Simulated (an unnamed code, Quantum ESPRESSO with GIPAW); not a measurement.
# From a field gradient to a quadrupolar line: 17O in Li2Si2O5

A plane-wave PAW calculation (PBEsol, the unnamed code) gives this electric field gradient, in 10²¹ V/m² and Cartesian axes, at one O site of Li2Si2O5 (atom 5; bridging Si-O-Si, 159°; site symmetry 2):

```
     -3.6569        5.1180        0.0000
      5.1180        7.9018        0.0000
      0.0000        0.0000       -4.2449
```

17O has spin 5/2, Q = -0.02558 barn and |γ|/2π = 5.7742 MHz/T. The cell is the Ccc2 form of a database entry, atoms relaxed, static and at 0 K. The PAW files were made for PBE.

**Task.** Find C_Q, η_Q and ν_Q, and the shift and width of the central transition under fast MAS at 18.8 T and 20 T.

1. The tensor is symmetric and traceless. Its eigenvalues, ordered by size, are V_xx = -4.2449, V_yy = -5.5973 and V_zz = 9.8422.

2. η_Q = (V_xx − V_yy)/V_zz = 0.137.

3. C_Q = eQV_zz/h. One unit of 10²¹ V/m² with one barn gives 24.18 MHz, so C_Q = 24.18 × −0.02558 × 9.8422 = -6.088 MHz. A spectrum shows its size, not its sign.

4. ν_Q = 3C_Q/[2I(2I−1)] = 0.913 MHz in size, and P_Q = |C_Q|√(1 + η²/3) = 6.107 MHz.

5. The resonances lie at ν0 = 108.56 and 115.48 MHz, so ν_Q/ν0 is 0.008 at most and second order holds. The centre of gravity moves by δ_Q = −(3/40)(P_Q/ν0)² F × 10⁶ ppm, with F = [I(I+1) − 3/4]/[I²(2I−1)²] = 0.08: -19.0 ppm at 18.8 T and -16.8 ppm at 20 T.

6. Summing the second-order term over orientations gives a full width of 42.3 ppm (4.6 kHz) and 37.4 ppm (4.3 kHz). In ppm both fall as 1/B²: (18.8/20)² = 0.884. The spinning rate must pass the static width for this shape to show cleanly.

The run (unnamed code, SCF and fields at the nuclei, PBEsol, Li2Si2O5, 18 atoms, k-mesh 3×3×4, cutoff 420 eV) took 6.1 s on 4 threads of Arm Neoverse V1, shared host.

[Banner, clock, file and message-heading lines were taken out of the pw.x and gipaw.x logs.]

[Logs are printed without paths, hosts, clocks, repeated set-up lines and the standing remarks that a program may print on its own settings, such as how far it seeks lower states.]

[Hosts, paths, dates, database ids (printed as entryN), source tags and the programs' standing remarks are cut or masked in the printed files.]

[This study's Quantum ESPRESSO runs used a patched development version (8.0dev).]
